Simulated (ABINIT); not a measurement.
# GaP (scaled on purpose to 0.92 of the tabulated volume): electron–phonon self-energy of the band edges in ABINIT, part 2 of 3

Wanted: Fan–Migdal and Debye–Waller terms at the band edges of GaP (scaled on purpose to 0.92 of the tabulated volume), and their convergence with the wavevector mesh.

ABINIT 10.8.3; DFT LDA, scalar-relativistic, plane waves, PseudoDojo norm-conserving pseudopotentials.

So far. Step 3 (Phonons and first-order potentials): The ε∞ is isotropic, 11.12. Step 6 (The electron–phonon self-energy, k-mesh 8×8×8, fine …): On the mass shell the zero-point shift moves by +30 meV from the mesh before.

## (7) Self-energy, k-mesh 16×16×16, fine mesh 16×16×16

A denser mesh for the sum, with the potentials interpolated from the coarse one.

File eph_q16.abi:

```
# electron-phonon self-energy
optdriver 7
eph_task 4
getddb_filepath "merged_DDB"
getdvdb_filepath "merged_DVDB"
getwfk_filepath "nscf16_19o_WFK"
getpot_filepath "gso_POT"
ddb_ngqpt 4 4 4
eph_ngqpt_fine 16 16 16
eph_stern 1
eph_intmeth 1
zcut 0.01 eV
tmesh 0.0 100.0 9
gw_qprange 0
symsigma 1
eph_frohl_ntheta 12
nfreqsp 241
freqspmax 2.4 eV
prtphdos 0
mixprec 1
boxcutmin 1.1
tolwfr 1.0d-14

# basis, mesh and filling
ecut 40.0
ngkpt 16 16 16
nshiftk 1
shiftk 0.0 0.0 0.0
istwfk *1
occopt 1
nband 19
nstep 100
diemac 9.0
prtebands 0
prtgsr 0

# cell and atoms
acell 3*1.0 Angstrom
rprim 
    -2.650547699 0.0 2.650547699
    0.0 2.650547699 2.650547699
    -2.650547699 2.650547699 0.0
ntypat 2
znucl 31 15
natom 2
typat 1 2
xred 
    0.0 0.0 0.0
    0.25 0.25 0.25
pp_dirpath "./pseudo"
pseudos "Ga.upf, P.upf"
```

Run with:

```
$ OMP_NUM_THREADS=1 mpirun -n 4 abinit eph_q16.abi > eph_q16.log
```

Numbers of over 12 decimals in the logs are rounded to 6 here.

Output:

```text
- input  file    -> eph_q16.abi
- output file    -> eph_q16.abo
- root for input  files -> eph_q16i
- root for output files -> eph_q16o

 Symmetries : space group F-4 3 m (#216); Bravais cF (face-center cubic)
================================================================================
 Values of the parameters that define the memory need of the present run
     intxc =       0    ionmov =       0      iscf =       7    lmnmax =       6
     lnmax =       6     mgfft =      24  mpssoang =       3    mqgrid =    3001
[...]
tolwfr      1.00000000E-14
            tmesh      0.00000000E+00  1.00000000E+02  9.00000000E+00
            typat      1  2
           xangst      0.0000000000E+00  0.0000000000E+00  0.0000000000E+00
[...]
xcart      0.0000000000E+00  0.0000000000E+00  0.0000000000E+00
                      -2.5044046174E+00  2.5044046174E+00  2.5044046174E+00
             xred      0.0000000000E+00  0.0000000000E+00  0.0000000000E+00
                       2.5000000000E-01  2.5000000000E-01  2.5000000000E-01
             zcut      3.67493222E-04 Hartree
            znucl       31.00000   15.00000

================================================================================
```

Run time: 87 s. Hardware: 4 MPI ranks of Intel Xeon 6975P-C (Granite Rapids), shared host; peak memory 0.22 GiB.

Bands 1 to 9 are filled; E_QP and Z are left blank where the level sits near a pole and the linearised equation fails. Self energy, by row:

```
T (K)      k1      k2  k3  band  E_KS (eV)  E_QP (eV)  E_QP - E_KS (eV)  Re Sigma(E_KS) (eV)  Im Sigma(E_KS) (eV)      Z  Fan-Migdal (eV)  Debye-Waller (eV)
    0       0       0   0     7      5.078      5.102             0.024                0.025               -0.001  0.948           -0.998              1.024
    0       0       0   0     8      5.078      5.102             0.024                0.025               -0.001  0.948           -0.998              1.024
    0       0       0   0     9      5.078      5.102             0.024                0.025               -0.001  0.948           -0.998              1.024
    0       0       0   0    10      7.382          -                 -               -0.036               -0.009      -           -0.319              0.282
  300       0       0   0     7      5.078       5.12             0.042                0.049               -0.002  0.851           -3.983              4.032
  300       0       0   0     8      5.078       5.12             0.042                0.049               -0.002  0.851           -3.983              4.032
  300       0       0   0     9      5.078       5.12             0.042                0.049               -0.002  0.851           -3.983              4.032
  300       0       0   0    10      7.382          -                 -               -0.095               -0.022      -           -1.044              0.949
  600       0       0   0     7      5.078      5.141             0.063                0.089               -0.005  0.711           -7.788              7.876
  600       0       0   0     8      5.078      5.141             0.063                0.089               -0.005  0.711           -7.788              7.876
  600       0       0   0     9      5.078      5.141             0.063                0.089               -0.005  0.711           -7.788              7.876
  600       0       0   0    10      7.382          -                 -               -0.177               -0.041      -           -2.005              1.828
    0  0.4375  0.4375   0     8      2.142          -                 -                0.005               -0.027      -           -0.243              0.248
    0  0.4375  0.4375   0     9      2.142          -                 -                0.005               -0.027      -           -0.243              0.248
    0  0.4375  0.4375   0    10      6.375      6.347            -0.029                -0.03               -0.001  0.952           -0.715              0.685
  300  0.4375  0.4375   0     8      2.142          -                 -                0.031               -0.053      -           -0.879               0.91
  300  0.4375  0.4375   0     9      2.142          -                 -                0.031               -0.053      -           -0.879               0.91
  300  0.4375  0.4375   0    10      6.375      6.316            -0.059               -0.065               -0.002  0.906           -2.826               2.76
  600  0.4375  0.4375   0     8      2.142      2.205             0.064                0.063               -0.095  1.018           -1.704              1.766
  600  0.4375  0.4375   0     9      2.142      2.205             0.064                0.063               -0.095  1.018           -1.704              1.766
  600  0.4375  0.4375   0    10      6.375      6.275            -0.101               -0.119               -0.004  0.842           -5.522              5.402
```

Non-adiabatic Allen-Heine-Cardona theory, fixed cell. Shift of the fundamental gap, on the mass shell against temperature:

```
temperature (K)  shift of the fundamental gap, on the mass shell (meV)
              0                                                    -55
            100                                                    -64
            200                                                    -86
            300                                                   -114
            400                                                   -145
            500                                                   -176
            600                                                   -208
            700                                                   -240
            800                                                   -272
```

On the mass shell the zero-point shift moves by +13 meV from the mesh before. The band edge has moved to another point of the mesh, so part of the change comes from another state.

## (8) Bands for the sum, k-mesh 24×24×24

The geometry of step 4 again, with the k-mesh changed.

File nscf24_19.abi:

```
# bands on the mesh of the sum
iscf -2
getden_filepath "gso_DEN"
tolwfr 1.0d-16
nbdbuf 4
prtwf 1

# basis, mesh and filling
ecut 40.0
ngkpt 24 24 24
nshiftk 1
shiftk 0.0 0.0 0.0
istwfk *1
occopt 1
nband 23
nstep 100
diemac 9.0
prtebands 0
prtgsr 0

# cell and atoms
acell 3*1.0 Angstrom
rprim 
    -2.650547699 0.0 2.650547699
    0.0 2.650547699 2.650547699
    -2.650547699 2.650547699 0.0
ntypat 2
znucl 31 15
natom 2
typat 1 2
xred 
    0.0 0.0 0.0
    0.25 0.25 0.25
pp_dirpath "./pseudo"
pseudos "Ga.upf, P.upf"
```

The mesh is denser.

Run with:

```
$ OMP_NUM_THREADS=1 mpirun -n 4 abinit nscf24_19.abi > nscf24_19.log
```

Output:

```text
- input  file    -> nscf24_19.abi
- output file    -> nscf24_19.abo
- root for input  files -> nscf24_19i
- root for output files -> nscf24_19o

 Symmetries : space group F-4 3 m (#216); Bravais cF (face-center cubic)
================================================================================
 Values of the parameters that define the memory need of the present run
     intxc =       0    ionmov =       0      iscf =      -2    lmnmax =       6
     lnmax =       6     mgfft =      45  mpssoang =       3    mqgrid =    3001
[...]
[...]
                       outvars : Printing only first  50 k-points.
           xangst      0.0000000000E+00  0.0000000000E+00  0.0000000000E+00
[...]
xcart      0.0000000000E+00  0.0000000000E+00  0.0000000000E+00
                      -2.5044046174E+00  2.5044046174E+00  2.5044046174E+00
             xred      0.0000000000E+00  0.0000000000E+00  0.0000000000E+00
                       2.5000000000E-01  2.5000000000E-01  2.5000000000E-01
            znucl       31.00000   15.00000

================================================================================
```

It took 3.2 min on 4 MPI ranks; peak memory 0.19 GiB.

Numbers from this step:

```yaml
gap_on_the_mesh_of_this_run: 1.302 eV
```

Against step 4 (now k-mesh 24×24×24), the gap on the mesh of this run goes from 1.33 eV to 1.30 eV.

## (9) The electron–phonon self-energy, k-mesh 24×24×24, fine mesh 24×24×24

A denser mesh for the sum, with the potentials interpolated from the coarse one.

eph_q24.abi, as its differences from eph_q16.abi of step 7:

```diff
@@ -5,6 +5,6 @@
 getdvdb_filepath "merged_DVDB"
-getwfk_filepath "nscf16_19o_WFK"
+getwfk_filepath "nscf24_19o_WFK"
 getpot_filepath "gso_POT"
 ddb_ngqpt 4 4 4
-eph_ngqpt_fine 16 16 16
+eph_ngqpt_fine 24 24 24
 eph_stern 1
@@ -25,3 +25,3 @@
 ecut 40.0
-ngkpt 16 16 16
+ngkpt 24 24 24
 nshiftk 1
```

Run with:

```
$ OMP_NUM_THREADS=1 mpirun -n 4 abinit eph_q24.abi > eph_q24.log
```

Output:

```text
- input  file    -> eph_q24.abi
- output file    -> eph_q24.abo
- root for input  files -> eph_q24i
- root for output files -> eph_q24o

 Symmetries : space group F-4 3 m (#216); Bravais cF (face-center cubic)
================================================================================
 Values of the parameters that define the memory need of the present run
     intxc =       0    ionmov =       0      iscf =       7    lmnmax =       6
     lnmax =       6     mgfft =      24  mpssoang =       3    mqgrid =    3001
[...]
tolwfr      1.00000000E-14
            tmesh      0.00000000E+00  1.00000000E+02  9.00000000E+00
            typat      1  2
           xangst      0.0000000000E+00  0.0000000000E+00  0.0000000000E+00
[...]
xcart      0.0000000000E+00  0.0000000000E+00  0.0000000000E+00
                      -2.5044046174E+00  2.5044046174E+00  2.5044046174E+00
             xred      0.0000000000E+00  0.0000000000E+00  0.0000000000E+00
                       2.5000000000E-01  2.5000000000E-01  2.5000000000E-01
             zcut      3.67493222E-04 Hartree
            znucl       31.00000   15.00000

================================================================================
```

Wall time 3.7 min (4 MPI ranks); peak memory 0.47 GiB; 15 min of CPU time.

Bands 1 to 9 are filled; E_QP and Z are left blank where the level sits near a pole and the linearised equation fails. Self energy, by row:

```
T (K)      k1      k2  k3  band  E_KS (eV)  E_QP (eV)  E_QP - E_KS (eV)  Re Sigma(E_KS) (eV)  Im Sigma(E_KS) (eV)      Z  Fan-Migdal (eV)  Debye-Waller (eV)
    0       0       0   0     7      5.078      5.102             0.023                0.025               -0.001  0.941               -1              1.025
    0       0       0   0     8      5.078      5.102             0.023                0.025               -0.001  0.941               -1              1.025
    0       0       0   0     9      5.078      5.102             0.023                0.025               -0.001  0.941               -1              1.025
    0       0       0   0    10      7.382      7.352             -0.03               -0.034               -0.006  0.892           -0.316              0.283
  300       0       0   0     7      5.078      5.118              0.04                0.047               -0.002  0.835           -4.036              4.083
  300       0       0   0     8      5.078      5.118              0.04                0.047               -0.002  0.835           -4.036              4.083
  300       0       0   0     9      5.078      5.118              0.04                0.047               -0.002  0.835           -4.036              4.083
  300       0       0   0    10      7.382      7.307            -0.075               -0.095               -0.017  0.787           -1.057              0.962
  600       0       0   0     7      5.078      5.136             0.058                0.083               -0.005  0.701           -7.896              7.979
  600       0       0   0     8      5.078      5.136             0.058                0.083               -0.005  0.701           -7.896              7.979
  600       0       0   0     9      5.078      5.136             0.058                0.083               -0.005  0.701           -7.896              7.979
  600       0       0   0    10      7.382       7.26            -0.122               -0.181               -0.034  0.677           -2.034              1.854
    0  0.4167  0.4167   0     8      2.198          -                 -                0.002               -0.024      -            -0.26              0.263
    0  0.4167  0.4167   0     9      2.198          -                 -                0.002               -0.024      -            -0.26              0.263
    0  0.4167  0.4167   0    10       6.38      6.358            -0.022               -0.023               -0.001   0.95           -0.678              0.655
  300  0.4167  0.4167   0     8      2.198      2.219             0.022                0.024               -0.053  0.905           -0.956               0.98
  300  0.4167  0.4167   0     9      2.198      2.219             0.022                0.024               -0.053  0.905           -0.956               0.98
  300  0.4167  0.4167   0    10       6.38      6.324            -0.056               -0.063               -0.002  0.897           -2.731              2.668
  600  0.4167  0.4167   0     8      2.198      2.233             0.035                0.047               -0.098  0.741           -1.856              1.904
  600  0.4167  0.4167   0     9      2.198      2.233             0.035                0.047               -0.098  0.741           -1.856              1.904
  600  0.4167  0.4167   0    10       6.38      6.286            -0.094               -0.116               -0.005  0.809           -5.339              5.223
```

Non-adiabatic Allen-Heine-Cardona theory, fixed cell. The shift of the fundamental gap, on the mass shell by temperature:

```
temperature (K)  shift of the fundamental gap, on the mass shell (meV)
              0                                                    -48
            100                                                    -62
            200                                                    -84
            300                                                   -110
            400                                                   -139
            500                                                   -169
            600                                                   -199
            700                                                   -229
            800                                                   -261
```

On the mass shell the zero-point shift moves by +7 meV from the mesh before. The band edge has moved to another point of the mesh, so part of the change comes from another state.

[end of part 2 of 3]

[Launcher and loader lines and one remark on files are left out of these logs.]

[Logs are printed without paths, hosts, clocks, repeated set-up lines and the standing remarks that a program may print on its own settings, such as how far it seeks lower states.]

[Hosts, paths, dates, database ids (printed as entryN), source tags and the programs' standing remarks are cut or masked in the printed files.]
